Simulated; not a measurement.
## Moving the knobs of a GW run on HgS (Cinnabar)

Aim: change settings of a G0W0 run on HgS (Cinnabar) and see what moves.

Method: G0W0 on PBE, plane waves, PAW.

## 1. The structure

Symmetry: P3_221, No. 154, trigonal system. The conventional cell has a = 4.145 Å, b = 4.145 Å, c = 9.496 Å, α = 90.00°, β = 90.00°, γ = 120.00°. Nearest to Hg lie 2 S at 2.37 Å. Nearest to S lie 2 Hg at 2.37 Å. Farther neighbours and most contacts between anions are not listed.

Structure file:

```cif
data_structure
_symmetry_space_group_name_H-M 'P 1'
_symmetry_Int_Tables_number 1
_cell_length_a 4.1450
_cell_length_b 4.1450
_cell_length_c 9.4960
_cell_angle_alpha 90.000
_cell_angle_beta 90.000
_cell_angle_gamma 120.000
_cell_volume 141.29
loop_
_atom_site_label
_atom_site_type_symbol
_atom_site_fract_x
_atom_site_fract_y
_atom_site_fract_z
_atom_site_occupancy
Hg1 Hg 0.71980 0.00000 0.66667 1
Hg2 Hg 0.00000 0.71980 0.33333 1
Hg3 Hg 0.28020 0.28020 0.00000 1
S4 S 0.48890 0.00000 0.16667 1
S5 S 0.00000 0.48890 0.83333 1
S6 S 0.51110 0.51110 0.50000 1
```

The cell and positions come from the Crystallography Open Database and are kept as given unless a step says otherwise. Spin-orbit coupling is left out unless a step names it. The default PAW set here is soft_2. Its files were made with PBE.

## 2. The base run: 6×6×2 mesh, 421 empty bands, screening to 120 eV

G0W0 replaces the xc potential by the self-energy, built once from these orbitals. Only a window of levels is corrected, while the sums run over the empty bands that the input names.

The input, input.yaml:

```yaml
crystal:
  lattice:
    - [4.145, 0.0, 0.0]
    - [-2.0725, 3.5896752987, 0.0]
    - [0.0, 0.0, 9.496]
  atoms:
    - { symbol: Hg, position: [0.7198, 0.0, 0.6666666667] }
    - { symbol: Hg, position: [0.0, 0.7198, 0.3333333333] }
    - { symbol: Hg, position: [0.2802, 0.2802, 0.0] }
    - { symbol: S, position: [0.4889, 0.0, 0.1666666667] }
    - { symbol: S, position: [0.0, 0.4889, 0.8333333333] }
    - { symbol: S, position: [0.5111, 0.5111, 0.5] }
kpoints:
  mp_grid: { grid: [6, 6, 2] }
hamiltonian:
  xc: pbe
scf:
  occupations: { method: fixed }
gw:
  n_empty_bands: 421
  ecut_chi: 120
  qp_bands: [v2, c2]
  qp_kpoints: band_edges
  screening: { model: contour_deformation }
```

Run with:

```sh
$ dft run input.yaml --threads 3 --pin off --max-ram 92160MiB --backend cuda --events-out ev --progress --plain --runs-dir out --devices 1 --max-vram 13GiB  # rebuilt from the run's record
```

Numbers of over 12 decimals in the logs are rounded to 6 here.

The log of the run:

```text
GPUs: using 1 of 1 available (devices: 1).
Engine: dft, x86_64-unknown-linux-gnu
Pseudopotentials: kind: paw
Pseudopotential: Hg, paw, valence charge 20, recommended cutoff 420 eV (normal), Hg.paw
Pseudopotential: S, paw, valence charge 6, recommended cutoff 420 eV (normal), S.paw
Functional definition: PBE
  parameter kappa = 0.804
  parameter beta = 0.066725
  exchange = pbe_x(kappa = kappa, mu = beta*pi^2/3)
  correlation = pbe_c(beta = beta)
device memory: the entry about to start is reckoned to put 2.1 GiB on a device that reports 58.8 GiB free (of which the cap on the GPU budget leaves the run 13.0 GiB)
GPU FFT provider: cuFFT
GPU libraries: cuBLAS 13.8.2, cuFFT 12.4.0, cuSOLVER 12.3.4
Crystal: 6 atoms, lattice volume = 141.293 Å³
Basis set: ecut = 420 eV, 2683 PW (Γ)
Bands: 47, of which v1, the nominal top of the filled ones, is band 39 counted from 1 (38 counted from 0)
Symmetry: 6 space group operations
Space group: P3221 (ITA 154), of the structure as read, at distance tolerance 5.2e-5 Å
k-points: 14 of 72 (time reversal used)
Non-local potential: Hg, projectors of the file, l = 0: 3, l = 1: 2, l = 2: 2, l = 3: 1
Non-local potential: S, projectors of the file, l = 0: 2, l = 1: 2, l = 2: 2
PAW form: soft (Blöchl's): semilocal exchange-correlation on the pseudo side does not see the compensation charge
PAW one-centre angular grid: Hg, 590 points (default); XC on 64 Gauss nodes
PAW one-centre angular grid: S, 110 points (default); XC on 64 Gauss nodes
Initial density: superposition of atomic densities (neutral atoms: chi_scale 0, normalization atom), corrected by the library's trained network
Initial wavefunctions: pseudopotential atomic-orbital guess
GPU buffer pool allocated for 57600 grid points (all kernels)
GPU transforms: local potential and band sums: pruned to the plane-wave sphere, on 27×27×64
Functional: x = pbe(κ = 0.804, μ = 0.219515), c = pbe(β = 0.066725)
SCF iter   1: F=—  HF=-44147.267623 eV  |F-HF|=—  |Δ(HF+E_count)|=         —  Δρ=1.48e-3  dr2=2.17e-3  ethr=1.77e-3  ⟨swp⟩=5.2  Hψ=2259  notcnv=0  defer=80
preconditioner: auto → Resta (q_TF=auto, 2.471 Å⁻¹)  ε∞=5.9  [insulator: Δε(μ)=1.446 eV  Ē_g=10.319 eV  n_scr=36 (ndim 8)  ℏωp=23.0 eV  f_vac=0.026  ε∞_Penn≈5.9]
SCF iter   2: F=—  HF=-44147.268455 eV  |F-HF|=—  |Δ(HF+E_count)|=   8.32e-4  Δρ=7.46e-4  dr2=4.47e-4  ethr=2.78e-6  ⟨swp⟩=2.2  Hψ=1226  notcnv=0  defer=81
SCF iter   3: F=—  HF=-44147.268752 eV  |F-HF|=—  |Δ(HF+E_count)|=   2.97e-4  Δρ=1.62e-4  dr2=3.12e-5  ethr=5.73e-7  ⟨swp⟩=2.0  Hψ=1016  notcnv=0  defer=81
SCF iter   4: F=—  HF=-44147.268769 eV  |F-HF|=—  |Δ(HF+E_count)|=   1.69e-5  Δρ=3.64e-5  dr2=2.02e-6  ethr=4.00e-8  ⟨swp⟩=2.0  Hψ=993  notcnv=0  defer=63
[...]
E_band       = -1423.330214
  E_kinetic    = 2130.991884
  E_local      = -9767.180725  (includes V_loc(G=0)·N_el)
  E_nonlocal   = 303.546440
  E_hartree    = 4147.630843
  E_xc         = -952.221126
  E_vxc        = -1048.668345  (∫ρ·V_xc dr)
  E_paw        = -31633.418946  (= ΣΔE_a)
  E_vpaw       = -1337.276386  (= ΣTr[D̂ρ^β])
  E_aug_tail   = 0.002792  (compensation charges beyond the density's cutoff)
  E_ewald      = -8376.619933
  E_smearing   = -0.000000  (= −TS)
  E_closure    = 0.000000  (closes the sum)
  Σ components = -44147.268770   (vs F -44147.268770, Δ=0.00e0)
--- Band table (eV; the first three rows and the last of 14) ---
  k-point 0: bands = [... 35 lower, 7.5245, 8.5769, 8.8962, 8.8962, 10.3439, 12.2862, 12.2862, 13.8297, ... 4 higher]
  k-point 1: bands = [... 35 lower, 7.6170, 8.8240, 8.8924, 8.8924, 11.2644, 11.2644, 11.9394, 13.7470, ... 4 higher]
  k-point 2: bands = [... 35 lower, 7.8145, 8.1465, 8.5328, 8.7850, 10.8532, 12.4508, 12.7858, 13.1972, ... 4 higher]
  k-point 13: bands = [... 35 lower, 6.8923, 6.9642, 6.9642, 8.3446, 11.6700, 12.3247, 12.3247, 13.8640, ... 4 higher]
--- G₀W₀: contour deformation, 7 samples at zero and on the imaginary axis and 1 off it, 72 q-points, 421 empty bands' worth ---
  eigenvalues of the whole cell's RPA ε∞ on this k-mesh (on a slab, of 1 + 4πα/V) = 7.3013, 7.3013, 9.5473; static W/v taken at q = 0 is 0.122234
  gw.qp_kpoints: band_edges: 13 of 14 stored k-points solved, in 1 pass; an edge of the gap read off the rows below is read off those points alone
    valence top: of the k-points left out ik 13 came nearest to being solved in a further pass, in band 39 (counted from 1, as in the quasiparticle table): it holds the edge there only if its correction is more favourable than any solved in that band by at least 0.552 eV; those differ by 0.051 eV
    conduction bottom: of the k-points left out ik 13 came nearest to being solved in a further pass, in band 40 (counted from 1, as in the quasiparticle table): it holds the edge there only if its correction is more favourable than any solved in that band by at least 1.300 eV; those differ by 0.139 eV
    ik  band        ε_KS         Σx   Σc(E_QP)       V_xc       Z   E_QP_lin       E_QP  E_QP is
     0    38      8.8962   -20.6559     2.2851   -17.8501  0.7459     8.3709     8.3756  root
     0    39      8.8962   -20.6559     2.2851   -17.8501  0.7459     8.3709     8.3756  root
     0    40     10.3439   -15.3534    -2.7702   -18.3800  0.7750    10.6008    10.6002  root
     0    41     12.2862    -9.8380    -3.8236   -13.8613  0.7828    12.4864    12.4858  root
     1    38      8.8924   -20.9159     2.2930   -18.0933  0.7469     8.3580     8.3628  root
     1    39      8.8924   -20.9159     2.2930   -18.0933  0.7469     8.3580     8.3628  root
     1    40     11.2644   -13.4965    -3.5236   -17.3633  0.7713    11.6092    11.6076  root
     1    41     11.2644   -13.4965    -3.5236   -17.3633  0.7713    11.6092    11.6076  root
[...]
12    38      8.1071   -20.1181     2.3241   -17.2394  0.7446     7.5464     7.5526  root
    12    39      8.1071   -20.1181     2.3241   -17.2394  0.7446     7.5464     7.5526  root
    12    40     11.3863   -10.5170    -3.8129   -14.6247  0.7860    11.6822    11.6811  root
    12    41     11.7091   -10.4553    -3.8843   -14.6674  0.7765    12.0385    12.0369  root
[key lines of the parts left out:]
SCF converged after 6 iterations
Free energy (F): -44147.268770 eV
Fermi energy:    8.896247 eV
```

Elapsed: 41 s, on 1 × NVIDIA H100 80GB HBM3 (shared by 6 runs) with 3 threads of AMD EPYC 7R13 (Zen 3), shared host; peak memory 1.8 GiB.

Numbers from this step:

- bands summed: 460
- RPA ε∞ on this mesh (eigenvalues): 7.301, 7.301, 9.547
- plane waves in the screening matrix: 425
- q-points in the mesh: 72
- G0W0 gap on the mesh: 2.225 eV
- k of the valence top: 0, 0, 0
- k of the conduction bottom: 0, 0, 0
- starting gap on the mesh: 1.448 eV
- Z at the valence top: 0.7459
- Z at the conduction bottom: 0.7750
- least direct G0W0 gap on the computed points: 2.225 eV

The gap on the mesh goes from 1.45 eV to 2.22 eV, a correction of +0.78 eV. Between the two edge states, bare exchange in place of the xc potential would open the gap by 5.83 eV, and correlation takes back 5.06 eV.

## 3. Variant: all filled levels at the zone centre

Edit input.yaml of step 2 so:

```diff
@@ -19,6 +19,6 @@
 gw:
-  n_empty_bands: 421
-  ecut_chi: 120
-  qp_bands: [v2, c2]
-  qp_kpoints: band_edges
+  n_empty_bands: 320
+  ecut_chi: 100
+  qp_bands: [lowest, c2]
+  qp_kpoints: [[0, 0, 0]]
   screening: { model: contour_deformation }
```

The log of the run:

```text
GPUs: using 1 of 1 available (devices: 1).
[...]
GPU FFT provider: cuFFT
GPU libraries: cuBLAS 13.8.2, cuFFT 12.4.0, cuSOLVER 12.3.4
Crystal: 6 atoms, lattice volume = 141.293 Å³
Basis set: ecut = 420 eV, 2683 PW (Γ)
Bands: 47, of which v1, the nominal top of the filled ones, is band 39 counted from 1 (38 counted from 0)
[... 1 set-up line as in the run before ...]
[...]
k-points: 14 of 72 (time reversal used)
[...]
GPU buffer pool allocated for 57600 grid points (all kernels)
[...]
SCF iter   1: F=—  HF=-44147.267623 eV  |F-HF|=—  |Δ(HF+E_count)|=         —  Δρ=1.48e-3  dr2=2.17e-3  ethr=1.77e-3  ⟨swp⟩=5.2  Hψ=2259  notcnv=0  defer=80
[...]
SCF iter   6: F=-44147.268770 eV  HF=-44147.268770 eV  |F-HF|=1.22e-8  |Δ(HF+E_count)|=   1.15e-7  Δρ=3.28e-6  dr2=1.77e-8  ethr=1.28e-10  ⟨swp⟩=9.6  Hψ=2406  notcnv=0
SCF 1 converged in 6 iterations: F = -44147.268770 eV  dr2 = 1.77e-8
[...]
NSCF: frozen V_eff on 14 k-points
[...]
G₀W₀ screening: q 1/14
[... further progress lines ...]
SCF converged after 6 iterations
Free energy (F): -44147.268770 eV
[...]
Internal energy: -44147.268770 eV  (E = F + TS)
E sigma→0 (E₀):  -44147.268770 eV
Fermi energy:    8.896247 eV
[...]
--- Band table (eV; the first three rows and the last of 14) ---
  k-point 0: bands = [... 35 lower, 7.5245, 8.5769, 8.8962, 8.8962, 10.3439, 12.2862, 12.2862, 13.8297, ... 4 higher]
  k-point 1: bands = [... 35 lower, 7.6170, 8.8240, 8.8924, 8.8924, 11.2644, 11.2644, 11.9394, 13.7470, ... 4 higher]
[...]
0     4    -53.8990   -57.4661    12.7897   -40.8735  0.9288   -58.4203   -57.7019  root ?
     0     5    -53.8990   -57.4661    12.7897   -40.8735  0.9288   -58.4203   -57.7019  root ?
     0     6    -53.8978   -57.4697    12.7883   -40.8768  0.9321   -58.4323   -57.7024  root ?
     0     7    -53.7004   -57.5920    12.5606   -40.9380  1.0124   -58.9027   -57.7937  root ?
     0     8    -53.7000   -57.5936    12.5628   -40.9389  1.0125   -58.9065   -57.7920  root ?
     0     9    -53.7000   -57.5936    12.5628   -40.9389  1.0125   -58.9065   -57.7920  root ?
     0    10    -53.6800   -57.6053    12.5710   -40.9420  1.0056   -58.8661   -57.7724  root ?
     0    11    -53.6800   -57.6053    12.5710   -40.9420  1.0056   -58.8661   -57.7724  root ?
     0    12    -53.6795   -57.6083    12.5748   -40.9434  1.0035   -58.8558   -57.7696  root ?
     0    13     -4.4179   -24.1597     7.8051   -16.1797  0.6185    -4.5943    -4.5928  root
     0    14     -3.4522   -24.1607     7.4901   -16.5087  0.6459    -3.6150    -3.6141  root
     0    15     -3.4522   -24.1607     7.4901   -16.5087  0.6459    -3.6150    -3.6141  root
     0    16      1.6358   -30.2129     5.5064   -23.9714  0.7035     0.8904     0.9008  root
     0    17      1.6358   -30.2129     5.5064   -23.9714  0.7035     0.8904     0.9008  root
     0    18      2.1032   -30.9740     5.6500   -24.4331  0.7042     1.1884     1.2122  root
     0    19      2.1370   -31.4048     5.6375   -24.7624  0.7084     1.1045     1.1321  root
     0    20      2.1370   -31.4048     5.6375   -24.7624  0.7084     1.1045     1.1321  root
[...]
0    38      8.8962   -20.6559     2.3696   -17.8501  0.7469     8.4568     8.4600  root
     0    39      8.8962   -20.6559     2.3696   -17.8501  0.7469     8.4568     8.4600  root
     0    40     10.3439   -15.3534    -2.6900   -18.3800  0.7760    10.6815    10.6805  root
     0    41     12.2862    -9.8380    -3.7627   -13.8613  0.7835    12.5479    12.5468  root
```

Wall time 51 s (1 × NVIDIA H100 80GB HBM3 (shared by 6 runs) with 3 threads); peak memory 1.5 GiB.

Absolute levels on the run's own zero. QP, by row, the first 40 of 41 rows:

| k index | band | KS (eV) | Sigma_x (eV) | Sigma_c (eV) | Vxc (eV) | Z | QP linearised (eV) | QP (eV) | source | doubts |
| --- | --- | --- | --- | --- | --- | --- | --- | --- | --- | --- |
| 0 | 1 | -105.3 | -68.98 | 16.33 | -47.07 | 0.5889 | -109 | -110.9 | root | z_under_floor,energies_apart |
| 0 | 2 | -105.3 | -68.98 | 16.33 | -47.07 | 0.5889 | -109 | -110.9 | root | z_under_floor,energies_apart |
| 0 | 3 | -105.3 | -68.98 | 16.33 | -47.07 | 0.5889 | -109 | -110.9 | root | z_under_floor,energies_apart |
| 0 | 4 | -53.9 | -57.47 | 12.79 | -40.87 | 0.9288 | -58.42 | -57.7 | root | energies_apart |
| 0 | 5 | -53.9 | -57.47 | 12.79 | -40.87 | 0.9288 | -58.42 | -57.7 | root | energies_apart |
| 0 | 6 | -53.9 | -57.47 | 12.79 | -40.88 | 0.9321 | -58.43 | -57.7 | root | energies_apart |
| 0 | 7 | -53.7 | -57.59 | 12.56 | -40.94 | 1.012 | -58.9 | -57.79 | root | z_outside_unit_interval,energies_apart,sigma_c_rises |
| 0 | 8 | -53.7 | -57.59 | 12.56 | -40.94 | 1.012 | -58.91 | -57.79 | root | z_outside_unit_interval,energies_apart,sigma_c_rises |
| 0 | 9 | -53.7 | -57.59 | 12.56 | -40.94 | 1.012 | -58.91 | -57.79 | root | z_outside_unit_interval,energies_apart,sigma_c_rises |
| 0 | 10 | -53.68 | -57.61 | 12.57 | -40.94 | 1.006 | -58.87 | -57.77 | root | z_outside_unit_interval,energies_apart,sigma_c_rises |
| 0 | 11 | -53.68 | -57.61 | 12.57 | -40.94 | 1.006 | -58.87 | -57.77 | root | z_outside_unit_interval,energies_apart,sigma_c_rises |
| 0 | 12 | -53.68 | -57.61 | 12.57 | -40.94 | 1.004 | -58.86 | -57.77 | root | z_outside_unit_interval,energies_apart,sigma_c_rises |
| 0 | 13 | -4.418 | -24.16 | 7.805 | -16.18 | 0.6185 | -4.594 | -4.593 | root |  |
| 0 | 14 | -3.452 | -24.16 | 7.49 | -16.51 | 0.6459 | -3.615 | -3.614 | root |  |
| 0 | 15 | -3.452 | -24.16 | 7.49 | -16.51 | 0.6459 | -3.615 | -3.614 | root |  |
| 0 | 16 | 1.636 | -30.21 | 5.506 | -23.97 | 0.7035 | 0.8904 | 0.9008 | root |  |
| 0 | 17 | 1.636 | -30.21 | 5.506 | -23.97 | 0.7035 | 0.8904 | 0.9008 | root |  |
| 0 | 18 | 2.103 | -30.97 | 5.65 | -24.43 | 0.7042 | 1.188 | 1.212 | root |  |
| 0 | 19 | 2.137 | -31.4 | 5.638 | -24.76 | 0.7084 | 1.105 | 1.132 | root |  |
| 0 | 20 | 2.137 | -31.4 | 5.638 | -24.76 | 0.7084 | 1.105 | 1.132 | root |  |
| 0 | 21 | 2.444 | -32.96 | 5.705 | -26.21 | 0.7161 | 1.355 | 1.39 | root |  |
| 0 | 22 | 2.572 | -33.53 | 5.598 | -26.87 | 0.7238 | 1.476 | 1.509 | root |  |
| 0 | 23 | 2.655 | -34.01 | 5.626 | -27.31 | 0.7268 | 1.549 | 1.583 | root |  |
| 0 | 24 | 2.655 | -34.01 | 5.626 | -27.31 | 0.7268 | 1.549 | 1.583 | root |  |
| 0 | 25 | 2.892 | -34.28 | 5.627 | -27.46 | 0.7304 | 1.652 | 1.696 | root |  |
| 0 | 26 | 2.892 | -34.28 | 5.627 | -27.46 | 0.7304 | 1.652 | 1.696 | root |  |
| 0 | 27 | 2.992 | -34.71 | 5.626 | -27.89 | 0.7318 | 1.755 | 1.798 | root |  |
| 0 | 28 | 2.992 | -34.71 | 5.626 | -27.89 | 0.7318 | 1.755 | 1.798 | root |  |
| 0 | 29 | 3.056 | -34.89 | 5.595 | -28.08 | 0.7333 | 1.804 | 1.847 | root |  |
| 0 | 30 | 3.057 | -35.02 | 5.656 | -28.2 | 0.7314 | 1.853 | 1.891 | root |  |
| 0 | 31 | 4.781 | -22.13 | 3.415 | -18 | 0.7356 | 4.051 | 4.063 | root |  |
| 0 | 32 | 4.781 | -22.13 | 3.415 | -18 | 0.7356 | 4.051 | 4.063 | root |  |
| 0 | 33 | 7.053 | -18.81 | 2.212 | -16.19 | 0.7418 | 6.638 | 6.642 | root |  |
| 0 | 34 | 7.495 | -18.31 | 2.39 | -15.47 | 0.7332 | 7.044 | 7.049 | root |  |
| 0 | 35 | 7.495 | -18.31 | 2.39 | -15.47 | 0.7332 | 7.044 | 7.049 | root |  |
| 0 | 36 | 7.524 | -18.24 | 1.526 | -16.29 | 0.7558 | 7.103 | 7.105 | root |  |
| 0 | 37 | 8.577 | -19.86 | 2.623 | -16.78 | 0.7363 | 8.108 | 8.113 | root |  |
| 0 | 38 | 8.896 | -20.66 | 2.37 | -17.85 | 0.7469 | 8.457 | 8.46 | root |  |
| 0 | 39 | 8.896 | -20.66 | 2.37 | -17.85 | 0.7469 | 8.457 | 8.46 | root |  |
| 0 | 40 | 10.34 | -15.35 | -2.69 | -18.38 | 0.776 | 10.68 | 10.68 | root |  |

Against the base:

| setting | base | variant |
| --- | --- | --- |
| empty bands | 421 | 320 |
| screening cutoff (eV) | 120 | 100 |
| levels asked | v2 to c2 | lowest to c2 |
| points asked | band edges | [[0, 0, 0]] |

## 4. Results

```yaml
base: 2.22 eV, 41 s
all_filled_levels_at_the_zone_centre: direct gap at the listed points 2.22 eV, 51 s
```

**Reading.** All filled levels at the zone centre: only the listed points were computed; the least direct gap there is 2.22 eV, with empty bands, screening cutoff, levels asked and points asked changed against the base. All runs here use a coarse mesh and modest cutoffs; they test settings and are not final values. The many-body steps are scalar-relativistic: spin-orbit coupling is not in them.

[Paths, hosts, dates, memory and timing lines, banners, echoed tables and standing remarks are left out of the program output.]

[Logs are printed without paths, hosts, clocks, repeated set-up lines and the standing remarks that a program may print on its own settings, such as how far it seeks lower states.]

[Runs of the session that timed out or met a known fault of the program may be left out.]

[Cells called generated may have been cut or substituted from an entry of the Crystallography Open Database or the Materials Project.]

[Hosts, paths, dates, database ids (printed as entryN), source tags and the programs' standing remarks are cut or masked in the printed files.]
